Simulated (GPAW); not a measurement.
Records of electronic-structure calculations.

## Dielectric function and optical constants of BaTiO3

Symmetry: P4mm, No. 99, tetragonal system. Conventional cell: a = 4.000 Å, b = 4.000 Å, c = 4.018 Å, α = 90.00°, β = 90.00°, γ = 90.00°. Nearest to Ba lie 12 O at 2.79 to 2.88 Å. Ti has 6 O at 1.89 to 2.13 Å nearest. O has 2 Ti at 2.00 Å and 4 Ba at 2.79 to 2.88 Å nearest. Nearest to O lie 2 Ti at 1.89 to 2.13 Å and 4 Ba at 2.83 Å. Farther neighbours and most contacts between anions are not listed.

```
method                                                                                           : DFT, PBE, plane-wave PAW (GPAW data sets), scalar-relativistic, RPA, optical limit (and 2 further levels or steps)
program                                                                                          : GPAW 26.7.0
settings of one run                                                                              : response mesh 8×8×8, line width 0.15 eV, local field cutoff 60 eV, cutoff 500 eV, RPA kernel
cost                                                                                             : 3 runs, 2.4 min in all on 1 thread of Arm Neoverse V2, shared host (the runs of this entry)
notes                                                                                            : The database entry behind the starting cell differs from later determinations by our own check (c/a about 0.6 % short). In this version of GPAW the matrix elements of the optical limit are incomplete, which can lower ε − 1 by up to a tenth where first-row anions or d states rule, and shift it by more in d metals. Excitons and phonon-assisted transitions are missing; PBE gaps are as a rule too small, which pulls the onset down and ε∞ up. Distinct maxima of Im ε, read by a parabola through the highest points, lie at 4.09 eV (7.2), 7.23 eV (4.7), 9.03 eV (4.5) and 10.46 eV (3.9) for E ∥ x. Spin-orbit coupling is left out although heavy atoms are present.
electronic dielectric constant ε∞, mean over x, y and z (by symmetry where fewer were run) (RPA) : 5.78
main peak of Im epsilon, first axis                                                              : 4.09 eV
centre of weight of the strongest loss peak in the window, first axis                            : 13.1 eV
```

At this level (PBE, RPA) BaTiO3 has a mean ε∞ = 5.78 and n = 2.46 at 1550 nm (E ∥ x), and Im ε peaks at 4.1 eV (E ∥ x). On the mesh the gap is 1.81 eV and the least direct gap 2.09 eV, so on this mesh the band edges lie at different points.

### Optical response of BaO

The structure is cubic, space group Fm-3m (No. 225). The conventional cell has a = 5.500 Å, b = 5.500 Å, c = 5.500 Å, α = 90.00°, β = 90.00°, γ = 90.00°. Ba has 6 O at 2.75 Å nearest. Nearest to O lie 6 Ba at 2.75 Å. Farther neighbours and most contacts between anions are not listed.

```xyz
2
Lattice="0.0000 2.7500 2.7500 2.7500 0.0000 2.7500 2.7500 2.7500 0.0000" Properties=species:S:1:pos:R:3 pbc="T T T"
Ba    0.0000    0.0000    0.0000
O     2.7500    2.7500    2.7500
```

```
method                                                                                           : DFT, PBE, plane-wave PAW (GPAW data sets), scalar-relativistic, RPA, optical limit (and 2 further levels or steps)
program                                                                                          : GPAW 26.7.0
settings of one run                                                                              : response mesh 11×11×11, line width 0.1 eV, local field cutoff 60 eV, cutoff 500 eV, RPA kernel
cost                                                                                             : 3 runs, 53 s in all on 1 thread of Arm Neoverse V2, shared host (the runs of this entry)
notes                                                                                            : The database entry behind the starting cell differs from later determinations by our own check (about 0.7 % short). In this version of GPAW the matrix elements of the optical limit are incomplete, which can lower ε − 1 by up to a tenth where first-row anions or d states rule, and shift it by more in d metals. Excitons and phonon-assisted transitions are missing; PBE gaps are as a rule too small, which pulls the onset down and ε∞ up. Distinct maxima of Im ε, read by a parabola through the highest points, lie at 6.66 eV (5.1), 7.60 eV (6.2), 7.89 eV (6.2) and 8.45 eV (4.7). Spin-orbit coupling is left out although heavy atoms are present.
electronic dielectric constant ε∞, mean over x, y and z (by symmetry where fewer were run) (RPA) : 4.07
main peak of Im epsilon, first axis                                                              : 7.60 eV
centre of weight of the strongest loss peak in the window, first axis                            : 11.0 eV
```

At this level (PBE, RPA) BaO has ε∞ = 4.07 and n = 2.03 at 1550 nm, and Im ε peaks at 7.6 eV. On the mesh the gap is 1.98 eV and the least direct gap 2.07 eV, so on this mesh the band edges lie at different points.

[Machine, clock and banner lines and Python warnings are left out of the logs.]

[Logs are printed without paths, hosts, clocks, repeated set-up lines and the standing remarks that a program may print on its own settings, such as how far it seeks lower states.]

[Hosts, paths, dates, database ids (printed as entryN), source tags and the programs' standing remarks are cut or masked in the printed files.]
